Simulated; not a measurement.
## Optical spectrum of SiS2 (model structure), level by level

Aim: to see which settings the spectrum of SiS2 (model structure) depends on, and what each costs. The cell was made here by substitution or stacking, whether or not such a phase is known.

Calculated with an electronic-structure code; DFT, PBE, plane-wave PAW, default files, scalar-relativistic, independent-particle optical response without local fields.

Report form: the programs' logs are mostly left out.

### 1. The starting structure

The cell holds 3 atoms: 2 S and 1 Si. Cell: a = 3.410 Å, b = 3.410 Å, c = 29.222 Å, α = 90.0°, β = 90.0°, γ = 120.0°. All Sn replaced by Si in a single layer of SnS2. Vacuum lies along c. The height across the vacuum is the one that the program set for its solve, not the one typed.

### 2. Relaxation

The structure was built or cut out here, so it is relaxed before any spectrum is computed.

This step: DFT, PBE, plane-wave PAW, default files, scalar-relativistic, relaxation.

File input.yaml:

```yaml
crystal:
  lattice:
    - [3.41042756, 0.0, 0.0]
    - [-1.70521378, 2.95351691, 0.0]
    - [0.0, 0.0, 18.92206428]
  atoms:
    - { symbol: S, position: [0.66666667, 0.33333333, 0.57163787] }
    - { symbol: S, position: [0.33333333, 0.66666667, 0.42836213] }
    - { symbol: Si, position: [0.0, 0.0, 0.49999146] }
  periodic: [true, true, false]
kpoints:
  mp_grid: { grid: [9, 9, 1] }
scf:
  occupations: { method: fermi_dirac, width: 0.05 }
hamiltonian:
  xc: pbe
  pseudopotentials: { kind: paw }
output:
  forces: true
  stress: true
relax:
  f_tol: 0.02
  max_steps: 50
  cell: {}
```

On the command line:

```
$ dft run input.yaml --threads 4 --pin off --max-ram 8192MiB --backend cpu --events-out ev --progress --plain --runs-dir out
```

Wall time 3.5 s (4 threads of Intel Xeon Platinum 8559C (Emerald Rapids), shared host); peak memory 0.57 GiB; 11 s of CPU time.

With the open boundary the program solves in a cell lengthened to 29.2 Å along the normal; volumes below are of that cell.

Relaxation path:

```csv
step,energy less that of the first step (eV),largest force component (eV/Å),volume (Å³)
1,0.0000,0.7562,294.35
2,-0.1079,0.2082,283.43
3,-0.1223,0.0956,272.35
4,-0.1255,0.0739,276.09
5,-0.1259,0.0013,275.73
6*,-0.1257,0.0014,275.73
```

Relaxation steps marked * repeat the geometry before them on a plane-wave basis chosen anew for their cell, so energy and pressure can jump there.

The run keeps the 12 symmetry operations that it works with, so distortions that break them were not tested.

```csv
cell as run,before,after,change
a (Å),3.410,3.301,-3.2 %
b (Å),3.410,3.301,-3.2 %
```

The atoms that moved most (Å, along periodic axes as changes of fractional coordinates times the final cell, across vacuum about the mean position):

```csv
atom,dx,dy,dz,length
S1,0.000,0.000,-0.032,0.032
S2,0.000,0.000,0.032,0.032
```

The relaxed structure:

```
S Si
1.0
     3.30083    0.00000    0.00000
    -1.65041    2.85860    0.00000
     0.00000    0.00000   29.22215
S Si
2 1
Direct
  0.66667 0.33333 0.36905
  0.33333 0.66667 0.27847
  0.00000 0.00000 0.32376
```

The relaxation ends with a largest force component of 0.0014 eV/Å.

### 3. Spectrum

With the density converged, the vertical transitions are summed over the zone.

This step: DFT, PBE, plane-wave PAW, default files, scalar-relativistic, independent-particle optical response without local fields.

File input.yaml:

```yaml
crystal:
  lattice:
    - [3.3008255035, 0.0, 0.0]
    - [-1.6504127518, 2.8585987395, 0.0]
    - [0.0, 0.0, 17.65]
  atoms:
    - { symbol: S, position: [0.6666666667, 0.3333333333, 0.574982084] }
    - { symbol: S, position: [0.3333333333, 0.6666666667, 0.425017916] }
    - { symbol: Si, position: [0.0, 0.0, 0.5] }
kpoints:
  mp_grid: { grid: [9, 9, 1] }
scf:
  occupations: { method: fixed }
hamiltonian:
  xc: pbe
  pseudopotentials: { kind: paw }
output:
  optics:
    e_range: [0, 12]
    de: 0.05
    sigma: 0.05
    nscf_kmesh: { grid: [18, 18, 1] }
    bands: { spectra_wanted_up_to: 12 }
```

Run time: 5.8 s. Hardware: 4 threads; peak memory 0.87 GiB.

This step gave:

```
static polarisability along x                         : 3.505 Å
onset (0.5 % absorbance, or the direct gap if higher) : 2.412 eV
strongest absorbance peak                             : 5.760 eV
peak absorbance                                       : 33.75 %
least direct gap on the mesh                          : 1.986 eV
bands summed                                          : 31
spectra valid up to                                   : 15.86 eV
program's estimate of the k-sum error in Im epsilon   : 0.07 %
electrons in the f-sum                                : 13.13
```

The absorbance of the free sheet, E ∥ x or y has structure finer than the step of the table below, so its rows give means over 0.5 eV, whole bins alone (the curve runs from 0 to 12 eV). Peaks (eV: height): 4.95: 26.9, 5.75: 33.5, 7.95: 19.1.

Table of absorbance of the free sheet, E ∥ x or y by photon energy; means over each step:

```csv
photon energy (eV),"absorbance of the free sheet, E ∥ x or y (%)"
1.5,0
2.0,0.0825
2.5,0.841
3.0,1.38
3.5,1.44
4.0,4.31
4.5,13.6
5.0,19.3
5.5,18.0
6.0,25.1
6.5,22.9
7.0,17.9
7.5,17.3
8.0,16.4
8.5,13.5
9.0,11.6
9.5,8.76
10.0,6.64
10.5,4.83
11.0,4.14
11.5,5.05
```

### 4. Functional r2SCAN

r2SCAN is a meta-GGA; through the kinetic-energy density it tends to open gaps somewhat over a GGA.

This step: DFT, r2SCAN, plane-wave PAW, default files, scalar-relativistic, independent-particle optical response without local fields.

Edit input.yaml of step 3 so:

```diff
@@ -14,3 +14,3 @@
 hamiltonian:
-  xc: pbe
+  xc: r2scan
   pseudopotentials: { kind: paw }
```

Run time: 15 s. Hardware: 4 threads; peak memory 1.2 GiB; 55 s of CPU time.

Numbers from this step:

| Property | Result |
| --- | --- |
| static polarisability along x | 3.041 Å |
| onset (0.5 % absorbance, or the direct gap if higher) | 2.815 eV |
| strongest absorbance peak | 6.325 eV |
| peak absorbance | 33.33 % |
| least direct gap on the mesh | 2.371 eV |
| bands summed | 30 |
| spectra valid up to | 16.41 eV |
| electrons in the f-sum | 13.79 |

The absorbance of the free sheet has structure finer than the step of the table below, so its rows give means over 0.25 eV, whole bins alone (the curve runs from 0 to 12 eV). Peaks (eV: height): base run 4.950: 26.9, 5.750: 33.5, 7.950: 19.1; functional r2SCAN 5.450: 23.7, 6.350: 32.7.

The runs together. Absorbance of the free sheet against photon energy; means over each step:

```csv
photon energy (eV),base run (%),functional r2SCAN (%)
1.75,0,0
2.00,0.0545,0
2.25,0.273,0.00304
2.50,0.869,0.133
2.75,1.34,0.400
3.00,1.39,1.08
3.25,1.37,1.30
3.50,1.40,1.32
3.75,2.01,1.31
4.00,4.21,1.42
4.25,7.70,2.72
4.50,14.8,3.36
4.75,16.4,7.65
5.00,22.4,15.0
5.25,15.3,16.6
5.50,16.3,20.5
5.75,26.3,16.0
6.00,23.5,16.5
6.25,25.0,23.8
6.50,22.0,25.6
6.75,20.2,24.8
7.00,18.2,23.6
7.25,16.6,21.5
7.50,17.9,18.8
7.75,16.1,17.3
8.00,17.2,17.3
8.25,15.7,17.7
8.50,12.9,17.2
8.75,12.0,16.7
9.00,11.7,15.4
9.25,10.4,13.0
9.50,8.50,11.7
9.75,8.19,11.8
10.00,6.55,9.23
10.25,5.44,8.54
10.50,4.83,7.62
10.75,4.32,6.25
11.00,3.91,5.45
11.25,4.82,4.86
11.50,5.28,4.34
11.75,4.48,4.06
```

The static polarisability goes from 3.50 to 3.04 Å, the least direct gap goes from 1.99 to 2.37 eV, the onset goes from 2.41 to 2.81 eV and the strongest peak goes from 5.76 to 6.33 eV, at 2.5 times the base run's time.

### 5. Summary of results

```yaml
static_polarisability_along_x: 3.50 Å
onset_0p5_absorbance_or_the_direct_gap_if_higher: 2.41 eV
strongest_absorbance_peak: 5.76 eV
peak_absorbance: 33.8 %
```

**Reading.** The static polarisability moves in “functional r2SCAN” (-13 %). The absorbance passes 0.5 % only at 2.41 eV, 0.43 eV above the least direct gap: the lowest transitions are weak or forbidden for this polarisation, or few states take part. Excitons and phonon-assisted transitions are missing, and so are local fields; PBE gaps are as a rule too small, which pulls the onset down and the polarisability up. In the base run ε includes the program's bounded estimate of what the bands above those summed add. In the base run the cell is 17.6 Å high, and the in-plane polarisability is (ε − 1) times that height over 4π; a run in another cell uses its own height.

[Logs are printed without paths, hosts, clocks, repeated set-up lines and the standing remarks that a program may print on its own settings, such as how far it seeks lower states.]

[Hosts, paths, dates, database ids (printed as entryN), source tags and the programs' standing remarks are cut or masked in the printed files.]
